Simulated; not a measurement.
# CaWO4 (C2/c): the host for defect calculations, part 3 of 3

Aim: the runs on the perfect crystal CaWO4 (C2/c) that a defect calculation needs first.

Plane-wave PAW DFT, LDA; relaxation of the host's cell and atoms; PAW set soft_1 (the session's first sound run).

So far. Step 3 (Dielectric tensors of the host): The principal values of the electronic dielectric tensor are 3.96, 4.14 and 4.14. The principal values of the static dielectric tensor are 10.50, 10.96 and 19.48.

**6. Defect free supercell relaxed from its symmetric sites**

This cell, the one that will hold the defects, is built from the relaxed host. Its coarser k-points can move the atoms a little, so it is relaxed from the symmetric sites, as the reference for the test of stability.

This step: plane-wave PAW DFT, LDA; relaxation of the defect-free supercell from its symmetric sites; PAW set soft_1.

File pristine.symmetric/input.yaml:

```yaml
crystal:
  lattice:
    - [3.5957385835, -5.5020994291, -0.0077791043]
    - [3.5957385835, 5.5020994291, -0.0077791043]
    - [-7.0161073825, 0.0, 7.3853521022]
  atoms:
    - { symbol: Ca, position: [0.6262354619, 0.3737645381, 0.125] }
    - { symbol: Ca, position: [0.3737645381, 0.6262354619, 0.375] }
    - { symbol: W, position: [0.1183950208, 0.8816049792, 0.125] }
    - { symbol: W, position: [0.8816049792, 0.1183950208, 0.375] }
    - { symbol: O, position: [0.94548608, 0.3683220218, 0.3334472562] }
    - { symbol: O, position: [0.6316779782, 0.05451392, 0.4165527438] }
    - { symbol: O, position: [0.05451392, 0.6316779782, 0.1665527438] }
    - { symbol: O, position: [0.3683220218, 0.94548608, 0.0834472562] }
    - { symbol: O, position: [0.2747473796, 0.2060116049, 0.330370449] }
    - { symbol: O, position: [0.7939883951, 0.7252526204, 0.419629551] }
    - { symbol: O, position: [0.7252526204, 0.7939883951, 0.169629551] }
    - { symbol: O, position: [0.2060116049, 0.2747473796, 0.080370449] }
    - { symbol: Ca, position: [0.6262354619, 0.3737645381, 0.625] }
    - { symbol: Ca, position: [0.3737645381, 0.6262354619, 0.875] }
    - { symbol: W, position: [0.1183950208, 0.8816049792, 0.625] }
    - { symbol: W, position: [0.8816049792, 0.1183950208, 0.875] }
    - { symbol: O, position: [0.94548608, 0.3683220218, 0.8334472562] }
    - { symbol: O, position: [0.6316779782, 0.05451392, 0.9165527438] }
    - { symbol: O, position: [0.05451392, 0.6316779782, 0.6665527438] }
    - { symbol: O, position: [0.3683220218, 0.94548608, 0.5834472562] }
    - { symbol: O, position: [0.2747473796, 0.2060116049, 0.830370449] }
    - { symbol: O, position: [0.7939883951, 0.7252526204, 0.919629551] }
    - { symbol: O, position: [0.7252526204, 0.7939883951, 0.669629551] }
    - { symbol: O, position: [0.2060116049, 0.2747473796, 0.580370449] }
basis:
  ecutwfc: 420
  xc_grid: 2
hamiltonian:
  xc: lda
  pseudopotentials: { kind: paw, paw: { folder: soft_1 }, xc_functional: pbe }
kpoints:
  mp_grid: { grid: [1, 1, 1] }
scf:
  occupations: { method: fermi_dirac, width: 0.01 }
  max_iter: 80
output:
  forces: true
relax:
  f_tol: 0.01
  max_steps: 60
  escape_saddle: false
checkpoint:
  write: "../pristine.symmetric.run"
  compress: false
  write_wavefunctions: false
  write_every: 100000
```

Launch:

```bash
$ dft run input.yaml --threads 4 --pin off --max-ram 15073MiB --backend cpu --events-out ev --progress --plain --runs-dir out
```

Numbers of over 12 decimals in the logs are rounded to 6 here.

The log of the run:

```text
[...]
Crystal: 24 atoms, lattice volume = 291.625 Å³
Basis set: ecut = 420 eV, 5693 PW (Γ), exchange–correlation on 90×90×144 points (8 copies of the dense FFT grid, shifted against one another)
Bands: 120, of which v1, the nominal top of the filled ones, is band 96 counted from 1 (95 counted from 0)
Symmetry: 8 space group operations
[...]
k-points: 1
[...]
SCF iter   1: F=—  HF=-56540.331236 eV  |F-HF|=—  |Δ(HF+E_count)|=         —  Δρ=1.05e-1  dr2=6.69e1  ethr=3.10e-3  ⟨swp⟩=9.0  Hψ=581  notcnv=0  defer=1
[...]
SCF iter   8: F=-56521.591841 eV  HF=-56521.591842 eV  |F-HF|=4.94e-7  |Δ(HF+E_count)|=   5.74e-6  Δρ=1.85e-5  dr2=1.12e-6  ethr=1.30e-9  ⟨swp⟩=4.0  Hψ=364  notcnv=0
SCF 1 converged in 8 iterations: F = -56521.591841 eV  dr2 = 1.12e-6
[...]
relax step   1: F+E_penalty+E_count = -56521.59184109 eV  Δ(F+E_penalty+E_count) = +0.000e0 eV  max|allowed force component| = 2.495e-1 eV/Å  Δτ_max = 0.0000 Å  (8 SCF iters, dr2 threshold 2.50e-6 eV, accepted)
[...]
relax step   2: F+E_penalty+E_count = -56521.63439489 eV  Δ(F+E_penalty+E_count) = -4.255e-2 eV  max|allowed force component| = 1.241e-1 eV/Å  Δτ_max = 0.0598 Å  (6 SCF iters, dr2 threshold 3.89e-6 eV, accepted)
relax step   3: F+E_penalty+E_count = -56521.64768758 eV  Δ(F+E_penalty+E_count) = -1.329e-2 eV  max|allowed force component| = 3.159e-2 eV/Å  Δτ_max = 0.0195 Å  (6 SCF iters, dr2 threshold 9.62e-7 eV, accepted)
relax step   4: F+E_penalty+E_count = -56521.64901200 eV  Δ(F+E_penalty+E_count) = -1.324e-3 eV  max|allowed force component| = 1.064e-1 eV/Å  Δτ_max = 0.0069 Å  (7 SCF iters, accepted)
relax step   5: F+E_penalty+E_count = -56521.64989175 eV  Δ(F+E_penalty+E_count) = -8.797e-4 eV  max|allowed force component| = 1.532e-2 eV/Å  Δτ_max = 0.0053 Å  (5 SCF iters, dr2 threshold 7.33e-7 eV, accepted)
relax step   6: F+E_penalty+E_count = -56521.65003606 eV  Δ(F+E_penalty+E_count) = -1.443e-4 eV  max|allowed force component| = 1.399e-2 eV/Å  Δτ_max = 0.0031 Å  (6 SCF iters, accepted)
SCF iter   1: F=—  HF=-56521.650443 eV  |F-HF|=—  |Δ(HF+E_count)|=         —  Δρ=1.11e-4  dr2=2.12e-5  ethr=3.84e-7  ⟨swp⟩=2.0  Hψ=215  notcnv=0  defer=16
[...]
SCF iter   4: F=-56521.650101 eV  HF=-56521.650101 eV  |F-HF|=2.22e-8  |Δ(HF+E_count)|=   2.13e-7  Δρ=5.55e-6  dr2=6.17e-8  ethr=5.21e-11  ⟨swp⟩=3.0  Hψ=399  notcnv=0
SCF 7 converged in 4 iterations: F = -56521.650101 eV  dr2 = 6.17e-8
relax step   7: F+E_penalty+E_count = -56521.65010067 eV  Δ(F+E_penalty+E_count) = -6.461e-5 eV  max|allowed force component| = 4.166e-3 eV/Å  Δτ_max = 0.0010 Å  (4 SCF iters, accepted)
[...]
the band table was solved once a step of the walk had ended and its energy, with any forces and stress, was formed, with the checks that follow a solve (568 applications of the Hamiltonian). They found nothing against the state; [...]
SCF converged after 4 iterations
Free energy (F): -56521.650101 eV
[...]
Internal energy: -56521.650101 eV  (E = F + TS)
E sigma→0 (E₀):  -56521.650101 eV
Fermi energy:    9.852921 eV
[...]
--- Forces (eV/Å), atoms counted from 1 ---
  atom   1  Ca     0.00000000    -0.00416583     0.00000000
  atom   2  Ca     0.00000000     0.00416583    -0.00000000
  atom   3  W     -0.00000000     0.00343545     0.00000000
  atom   4  W      0.00000000    -0.00343545    -0.00000000
  atom   5  O      0.00050322     0.00209562    -0.00099052
  atom   6  O     -0.00050322     0.00209562     0.00099052
  atom   7  O     -0.00050322    -0.00209562     0.00099052
  atom   8  O      0.00050322    -0.00209562    -0.00099052
  atom   9  O     -0.00010678    -0.00203779    -0.00137009
  atom  10  O      0.00010678    -0.00203779     0.00137009
  atom  11  O      0.00010678     0.00203779     0.00137009
  atom  12  O     -0.00010678     0.00203779    -0.00137009
  atom  13  Ca     0.00000000    -0.00416583     0.00000000
  atom  14  Ca    -0.00000000     0.00416583    -0.00000000
  atom  15  W     -0.00000000     0.00343545     0.00000000
  atom  16  W      0.00000000    -0.00343545    -0.00000000
  atom  17  O      0.00050322     0.00209562    -0.00099052
  atom  18  O     -0.00050322     0.00209562     0.00099052
  atom  19  O     -0.00050322    -0.00209562     0.00099052
  atom  20  O      0.00050322    -0.00209562    -0.00099052
  atom  21  O     -0.00010678    -0.00203779    -0.00137009
  atom  22  O      0.00010678    -0.00203779     0.00137009
  atom  23  O      0.00010678     0.00203779     0.00137009
  atom  24  O     -0.00010678     0.00203779    -0.00137009
  max |Σ_I F_I| component: 8.67e-19 eV/Å
--- Band table (eV) ---
[...]
--- Relaxed structure (7 steps of the walk, 7 accepted, 0 SCFs on fresh bases) ---
  F+E_penalty+E_count = -56521.65010067 eV   max|allowed force component| = 4.166e-3 eV/Å
  atoms:
    - { symbol: Ca, position: [0.624886, 0.375114, 0.125000] }
    - { symbol: Ca, position: [0.375114, 0.624886, 0.375] }
    - { symbol: W, position: [0.120727, 0.879273, 0.125000] }
    - { symbol: W, position: [0.879273, 0.120727, 0.375] }
    - { symbol: O, position: [0.944395, 0.365606, 0.329272] }
    - { symbol: O, position: [0.634394, 0.055605, 0.420728] }
    - { symbol: O, position: [0.055605, 0.634394, 0.170728] }
    - { symbol: O, position: [0.365606, 0.944395, 0.079272] }
    - { symbol: O, position: [0.279108, 0.206361, 0.328512] }
    - { symbol: O, position: [0.793639, 0.720892, 0.421488] }
    - { symbol: O, position: [0.720892, 0.793639, 0.171488] }
    - { symbol: O, position: [0.206361, 0.279108, 0.078512] }
    - { symbol: Ca, position: [0.624886, 0.375114, 0.625] }
    - { symbol: Ca, position: [0.375114, 0.624886, 0.875] }
    - { symbol: W, position: [0.120727, 0.879273, 0.625] }
    - { symbol: W, position: [0.879273, 0.120727, 0.875] }
    - { symbol: O, position: [0.944395, 0.365606, 0.829272] }
    - { symbol: O, position: [0.634394, 0.055605, 0.920728] }
    - { symbol: O, position: [0.055605, 0.634394, 0.670728] }
    - { symbol: O, position: [0.365606, 0.944395, 0.579272] }
    - { symbol: O, position: [0.279108, 0.206361, 0.828512] }
    - { symbol: O, position: [0.793639, 0.720892, 0.921488] }
    - { symbol: O, position: [0.720892, 0.793639, 0.671488] }
    - { symbol: O, position: [0.206361, 0.279108, 0.578512] }
```

Elapsed: 5.3 s, on 4 threads of Arm Neoverse V2, shared host; peak memory 0.4 GiB.

Step by step:

| step | energy less that of the first step (eV) | largest force component (eV/Å) |
| --- | --- | --- |
| 1 | 0.0000 | 0.2495 |
| 2 | -0.0426 | 0.1241 |
| 3 | -0.0558 | 0.0316 |
| 4 | -0.0572 | 0.1064 |
| 5 | -0.0581 | 0.0153 |
| 6 | -0.0582 | 0.0140 |
| 7 | -0.0583 | 0.0042 |

Forces are held to the 8 operations that the run works with; a distortion that breaks them can't arise in this run.

The atoms that moved most (Å):

| atom | dx | dy | dz | length |
| --- | --- | --- | --- | --- |
| O23 | -0.030 | 0.022 | 0.014 | 0.040 |
| O22 | -0.030 | -0.022 | 0.014 | 0.040 |
| O12 | 0.030 | 0.022 | -0.014 | 0.040 |
| O9 | 0.030 | -0.022 | -0.014 | 0.040 |
| O11 | -0.030 | 0.022 | 0.014 | 0.040 |
| O10 | -0.030 | -0.022 | 0.014 | 0.040 |
| O21 | 0.030 | -0.022 | -0.014 | 0.040 |
| O24 | 0.030 | 0.022 | -0.014 | 0.040 |

Final coordinates:

```xyz
24
Lattice="3.5957 -5.5021 -0.0078 3.5957 5.5021 -0.0078 -7.0161 0.0000 7.3854" Properties=species:S:1:pos:R:3 pbc="T T T"
Ca    2.7187   -1.3743    0.9154
Ca    0.9647    1.3743    2.7617
W     2.7187    4.1736    0.9154
W     0.9647   -4.1736    2.7617
O     2.4002   -3.1846    2.4216
O    -0.4708   -3.1846    3.1019
O     1.2832    3.1846    1.2555
O     4.1542    3.1846    0.5753
O    -0.5593   -0.4003    2.4224
O     2.4887   -0.4003    3.1011
O     4.2427    0.4003    1.2547
O     1.1948    0.4003    0.5761
Ca   -0.7893   -1.3743    4.6081
Ca   -2.5434    1.3743    6.4544
W    -0.7893    4.1736    4.6081
W    -2.5434   -4.1736    6.4544
O    -1.1078   -3.1846    6.1143
O    -3.9789   -3.1846    6.7945
O    -2.2248    3.1846    4.9482
O     0.6462    3.1846    4.2679
O    -4.0673   -0.4003    6.1151
O    -1.0194   -0.4003    6.7937
O     0.7346    0.4003    4.9474
O    -2.3133    0.4003    4.2687
```

The relaxation ends 2.4 meV an atom lower, with a largest force component of 0.0042 eV/Å.

**7. Defect free supercell relaxed from displaced atoms**

This step: plane-wave PAW DFT, LDA; relaxation of the defect-free supercell from random displacements, a test of the host's stability; PAW set soft_1.

pristine.rattled/input.yaml, as its differences from pristine.symmetric/input.yaml of step 6:

```diff
@@ -45,6 +45,6 @@
   f_tol: 0.01
-  max_steps: 60
-  escape_saddle: false
+  max_steps: 120
+  random_displacement: { amplitude: 0.08, seed: 9038 }
 checkpoint:
-  write: "../pristine.symmetric.run"
+  write: "../pristine.rattled.run"
   compress: false
```

The log of the run:

```text
[...]
Crystal: 24 atoms, lattice volume = 291.625 Å³
Basis set: ecut = 420 eV, 5693 PW (Γ), exchange–correlation on 90×90×144 points (8 copies of the dense FFT grid, shifted against one another)
Bands: 120, of which v1, the nominal top of the filled ones, is band 96 counted from 1 (95 counted from 0)
Symmetry: 1 space group operations
k-points: 1
[...]
SCF iter   1: F=—  HF=-56539.411287 eV  |F-HF|=—  |Δ(HF+E_count)|=         —  Δρ=1.05e-1  dr2=6.65e1  ethr=3.10e-3  ⟨swp⟩=9.0  Hψ=586  notcnv=0  defer=1
[...]
SCF iter   8: F=-56520.667895 eV  HF=-56520.667896 eV  |F-HF|=3.75e-7  |Δ(HF+E_count)|=   1.23e-6  Δρ=2.37e-5  dr2=1.42e-6  ethr=1.30e-9  ⟨swp⟩=3.0  Hψ=400  notcnv=0
SCF 1 converged in 8 iterations: F = -56520.667895 eV  dr2 = 1.42e-6
[...]
relax step   1: F+E_penalty+E_count = -56520.66789523 eV  Δ(F+E_penalty+E_count) = +0.000e0 eV  max|allowed force component| = 3.722e0 eV/Å  Δτ_max = 0.0000 Å  (8 SCF iters, dr2 threshold 2.50e-6 eV, accepted)
[...]
relax step   2: F+E_penalty+E_count = -56521.43039990 eV  Δ(F+E_penalty+E_count) = -7.625e-1 eV  max|allowed force component| = 1.051e0 eV/Å  Δτ_max = 0.1411 Å  (7 SCF iters, dr2 threshold 1.00e-4 eV, accepted)
relax step   3: F+E_penalty+E_count = -56521.63962241 eV  Δ(F+E_penalty+E_count) = -2.092e-1 eV  max|allowed force component| = 1.993e-1 eV/Å  Δτ_max = 0.1082 Å  (7 SCF iters, dr2 threshold 6.90e-5 eV, accepted)
relax step   4: F+E_penalty+E_count = -56521.64978148 eV  Δ(F+E_penalty+E_count) = -1.016e-2 eV  max|allowed force component| = 2.719e-2 eV/Å  Δτ_max = 0.0299 Å  (6 SCF iters, dr2 threshold 2.48e-6 eV, accepted)
SCF iter   1: F=—  HF=-56521.650515 eV  |F-HF|=—  |Δ(HF+E_count)|=         —  Δρ=5.40e-4  dr2=3.72e-4  ethr=2.59e-6  ⟨swp⟩=3.0  Hψ=235  notcnv=0  defer=16
[...]
SCF iter   6: F=-56521.650094 eV  HF=-56521.650094 eV  |F-HF|=5.84e-8  |Δ(HF+E_count)|=   6.46e-9  Δρ=5.04e-6  dr2=7.02e-8  ethr=5.21e-11  ⟨swp⟩=4.0  Hψ=355  notcnv=0
SCF 5 converged in 6 iterations: F = -56521.650094 eV  dr2 = 7.02e-8
relax step   5: F+E_penalty+E_count = -56521.65009401 eV  Δ(F+E_penalty+E_count) = -3.125e-4 eV  max|allowed force component| = 5.094e-3 eV/Å  Δτ_max = 0.0042 Å  (6 SCF iters, accepted)
[...]
SCF converged after 6 iterations
Free energy (F): -56521.650094 eV
[...]
Internal energy: -56521.650094 eV  (E = F + TS)
E sigma→0 (E₀):  -56521.650094 eV
Fermi energy:    9.853729 eV
[...]
--- Forces (eV/Å), atoms counted from 1 ---
  atom   1  Ca    -0.00063087     0.00043494    -0.00027951
  atom   2  Ca     0.00048965    -0.00001021    -0.00089799
  atom   3  W     -0.00001000     0.00509415    -0.00083669
  atom   4  W      0.00027091    -0.00451001    -0.00050095
  atom   5  O      0.00076742     0.00046510    -0.00118223
  atom   6  O     -0.00074925     0.00148733     0.00148573
  atom   7  O     -0.00049085    -0.00067022     0.00122063
  atom   8  O      0.00089011    -0.00077701    -0.00079266
  atom   9  O      0.00042170    -0.00003436     0.00250782
  atom  10  O     -0.00015653    -0.00084534    -0.00232339
  atom  11  O      0.00053659     0.00132822    -0.00166574
  atom  12  O      0.00013895     0.00054782     0.00196805
  atom  13  Ca    -0.00000980    -0.00056244     0.00035700
  atom  14  Ca    -0.00034940     0.00032413     0.00010972
  atom  15  W     -0.00053385     0.00416240    -0.00027367
  atom  16  W     -0.00150435    -0.00439774    -0.00004468
  atom  17  O      0.00130252     0.00131030    -0.00113483
  atom  18  O     -0.00028640     0.00006951     0.00083725
  atom  19  O     -0.00110309    -0.00079295     0.00186349
  atom  20  O      0.00180614    -0.00206292    -0.00103678
  atom  21  O     -0.00078810    -0.00025566     0.00260816
  atom  22  O      0.00014711    -0.00100742    -0.00184535
  atom  23  O     -0.00029124     0.00040143    -0.00262437
  atom  24  O      0.00011049     0.00029989     0.00246454
  max |Σ_I F_I| component: 2.21e-5 eV/Å
--- Band table (eV) ---
[...]
--- Relaxed structure (5 steps of the walk, 5 accepted, 0 SCFs on fresh bases) ---
  F+E_penalty+E_count = -56521.65009401 eV   max|allowed force component| = 5.094e-3 eV/Å
  atoms:
    - { symbol: Ca, position: [0.628447, 0.375380, 0.124982] }
    - { symbol: Ca, position: [0.378606, 0.625189, 0.375004] }
    - { symbol: W, position: [0.124343, 0.879414, 0.124966] }
    - { symbol: W, position: [0.882648, 0.121054, 0.374952] }
    - { symbol: O, position: [0.947879, 0.365972, 0.329240] }
    - { symbol: O, position: [0.637710, 0.055816, 0.420649] }
    - { symbol: O, position: [0.059085, 0.634453, 0.170647] }
    - { symbol: O, position: [0.369252, 0.944653, 0.079245] }
    - { symbol: O, position: [0.282615, 0.206525, 0.328361] }
    - { symbol: O, position: [0.797207, 0.721221, 0.421577] }
    - { symbol: O, position: [0.724421, 0.793954, 0.171562] }
    - { symbol: O, position: [0.209835, 0.279410, 0.078391] }
    - { symbol: Ca, position: [0.628411, 0.375369, 0.624961] }
    - { symbol: Ca, position: [0.378621, 0.625200, 0.874960] }
    - { symbol: W, position: [0.124315, 0.879473, 0.624973] }
    - { symbol: W, position: [0.882731, 0.121154, 0.875001] }
    - { symbol: O, position: [0.947916, 0.366029, 0.829254] }
    - { symbol: O, position: [0.637747, 0.055871, 0.920663] }
    - { symbol: O, position: [0.059073, 0.634506, 0.670644] }
    - { symbol: O, position: [0.369186, 0.944665, 0.579227] }
    - { symbol: O, position: [0.282650, 0.206612, 0.828379] }
    - { symbol: O, position: [0.797244, 0.721195, 0.921580] }
    - { symbol: O, position: [0.724480, 0.794048, 0.671605] }
    - { symbol: O, position: [0.209784, 0.279379, 0.578356] }
```

It took 4.5 s on 4 threads; peak memory 0.36 GiB.

The steps of the relaxation:

| step | energy less that of the first step (eV) | largest force component (eV/Å) |
| --- | --- | --- |
| 1 | 0.0000 | 3.7222 |
| 2 | -0.7625 | 1.0511 |
| 3 | -0.9717 | 0.1993 |
| 4 | -0.9819 | 0.0272 |
| 5 | -0.9822 | 0.0051 |

The atoms that moved most (Å, from the sites as typed, ahead of the random displacement, the mean shift of all atoms taken out):

| atom | dx | dy | dz | length |
| --- | --- | --- | --- | --- |
| O24 | 0.031 | 0.023 | -0.015 | 0.041 |
| O21 | 0.031 | -0.022 | -0.014 | 0.041 |
| O9 | 0.030 | -0.023 | -0.015 | 0.041 |
| O12 | 0.031 | 0.022 | -0.014 | 0.041 |
| O22 | -0.030 | -0.022 | 0.015 | 0.041 |
| O23 | -0.030 | 0.022 | 0.015 | 0.040 |
| O11 | -0.031 | 0.022 | 0.015 | 0.040 |
| O10 | -0.030 | -0.022 | 0.015 | 0.040 |

The relaxed structure:

```xyz
24
Lattice="3.5957 -5.5021 -0.0078 3.5957 5.5021 -0.0078 -7.0161 0.0000 7.3854" Properties=species:S:1:pos:R:3 pbc="T T T"
Ca    2.7326   -1.3924    0.9152
Ca    0.9783    1.3567    2.7617
W     2.7325    4.1545    0.9151
W     0.9783   -4.1904    2.7613
O     2.4143   -3.2017    2.4213
O    -0.4576   -3.2016    3.1012
O     1.2965    3.1657    1.2549
O     4.1685    3.1659    0.5750
O    -0.5450   -0.4187    2.4213
O     2.5020   -0.4181    3.1017
O     4.2560    0.3826    1.2552
O     1.2092    0.3828    0.5751
Ca   -0.7755   -1.3923    4.6077
Ca   -2.5293    1.3567    6.4541
W    -0.7755    4.1550    4.6078
W    -2.5294   -4.1903    6.4544
O    -1.0935   -3.2016    6.1141
O    -3.9654   -3.2015    6.7940
O    -2.2114    3.1661    4.9475
O     0.6603    3.1663    4.2676
O    -4.0527   -0.4184    6.1141
O    -1.0060   -0.4184    6.7944
O     0.7482    0.3828    4.9482
O    -2.2989    0.3829    4.2676
```

The relaxation ends 41 meV an atom lower than the displaced start, with a largest force component of 0.0051 eV/Å.

**8. Results**

```
primitive cell vectors, lengths                                      : 6.573, 6.573, 5.093 Å
electronic dielectric constant                                       : principal values (3.96, 4.14, 4.14)
static dielectric constant                                           : principal values (10.50, 10.96, 19.48)
gap on the k-mesh of the response run (PBEsol)                       : 4.05 eV
supercell relaxed in its symmetry less the displaced and relaxed one : 0.000 eV
energy an atom at the zone centre alone less that on the dense mesh  : 0.021 eV
```

**Reading.** Step 6: First to last step the energy falls by 0.058 eV; the largest move, 0.040 Å, is that of O23 and 7 other atoms alike. Step 7: The energy fell by 0.982 eV from the randomly displaced start; against the sites as typed, O24 ends farthest off, by 0.04 Å, once the mean shift is taken out. The displaced cell ends within 0.01 eV of the symmetric one relaxed in its symmetry, so no lower structure shows in this supercell. The k-mesh can miss the band edges, so this gap is an upper bound at this level. All at zero temperature.

[Logs are printed without paths, hosts, clocks, repeated set-up lines and the standing remarks that a program may print on its own settings, such as how far it seeks lower states.]

[Hosts, paths, dates, database ids (printed as entryN), source tags and the programs' standing remarks are cut or masked in the printed files.]

[Runs of the host that timed out are not shown.]

[For some hosts the program warned that the k-mesh of the response run may be too coarse for force constants and the static dielectric constant; such warnings are not always shown.]
